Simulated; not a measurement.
## GaCo (Pm-3m): vibrational entropy S against temperature, fitted and tested on a withheld row

System: GaCo (Pm-3m), 1 Ga and 1 Co in the cell. Cell as run: a = 2.840, b = 2.840, c = 2.840 Å, angles 90.0, 90.0, 90.0°, 2 atoms. From the study “Lattice dynamics of GaCo (Pm-3m)”.

Method: DFT PBEsol, scalar-relativistic, plane waves, PAW; PAW set soft_1. Settings shared by all rows: cutoff 420 eV, 16×16×16 k-mesh, 4×4×4 q-mesh, Methfessel-Paxton occupations, smearing width 0.2 eV, PAW set soft 1. The program's warnings: eigensolver not converged. Some magnetic starts kept moments in single points, but the one carried on lost them, and the others were not relaxed, so the runs shown are non-magnetic; if the real compound is magnetic, its cell and modes can differ much. The phonon runs are without spin polarisation, although Co often carries a moment. A phonon run warned that its eigensolver left some bands unconverged in a pass. These are harmonic frequencies at zero temperature: anharmonic shifts, linewidths and thermal expansion are left out.

Harmonic thermodynamic functions per atom, from the density of states. Interpolated from a 4×4×4 q mesh.

The table, with one value held back:

```tsv
temperature (K)	vibrational entropy S (J/mol-atom/K)
0	0.00
50	1.40
100	7.48
200	19.86
300	28.88
400	35.65
500	41.02
600	?
700	49.25
800	52.54
900	55.44
1000	58.05
```

Q: Fit the rows given and predict the vibrational entropy S at temperature = 600 K.

**Law.** At high temperature the harmonic entropy is S = 3R [ln(T/θ₀) + 1] + b/T², with kθ₀ the geometric mean of ħω, so S − 3R ln T is a straight line in 1/T² (3R = 24.943 J/(mol K), T in K). Only rows from 300 K up are used. In symbols, S − 3R ln T = c0 + c1 (10⁴/T²), with vibrational entropy S in J/mol-atom/K.

**Fit.** Least squares on 7 rows: the means are 0.0388556 for 10⁴/T² and -114.003 for S − 3R ln T; the sums about the means are Sxx = 0.00819644 and Sxy = 0.0697281. So c1 = Sxy/Sxx = 8.5071 and c0 = -114.003 − c1 × 0.0388556 = -114.334.

```tsv
temperature (K)	10⁴/T²	S − 3R ln T	computed	fit	computed − fit
300	0.11111	-113.3917	28.88	28.883	-0.003
400	0.0625	-113.7975	35.65	35.645	0.005
500	0.04	-113.9935	41.02	41.020	0.000
700	0.020408	-114.1562	49.25	49.246	0.004
800	0.015625	-114.1969	52.54	52.536	0.004
900	0.012346	-114.2349	55.44	55.446	-0.006
1000	0.01	-114.2529	58.05	58.054	-0.004
```

The intercept is 3R (1 − ln θ₀), so θ₀ = exp(1 − c0/3R) = 266 K, or 185 cm⁻¹.

**Prediction.** At temperature = 600 K, 10⁴/T² = 0.027778, the fit gives S − 3R ln T = -114.0977, so the law predicts 45.463 J/mol-atom/K. The computed value is 45.46 J/mol-atom/K, within one unit of its last digit of the prediction. The row lies between fitted rows, so this is an interpolation.

Measured cost: 8.3 min on 4 threads of Arm Neoverse V1, shared host (DFPT phonons, PBEsol, GaCo, 2 atoms, k-mesh 16×16×16, cutoff 420 eV, q-mesh 4×4×4).

[Logs are printed without paths, hosts, clocks, repeated set-up lines and the standing remarks that a program may print on its own settings, such as how far it seeks lower states.]

[Hosts, paths, dates, database ids (printed as entryN), source tags and the programs' standing remarks are cut or masked in the printed files.]
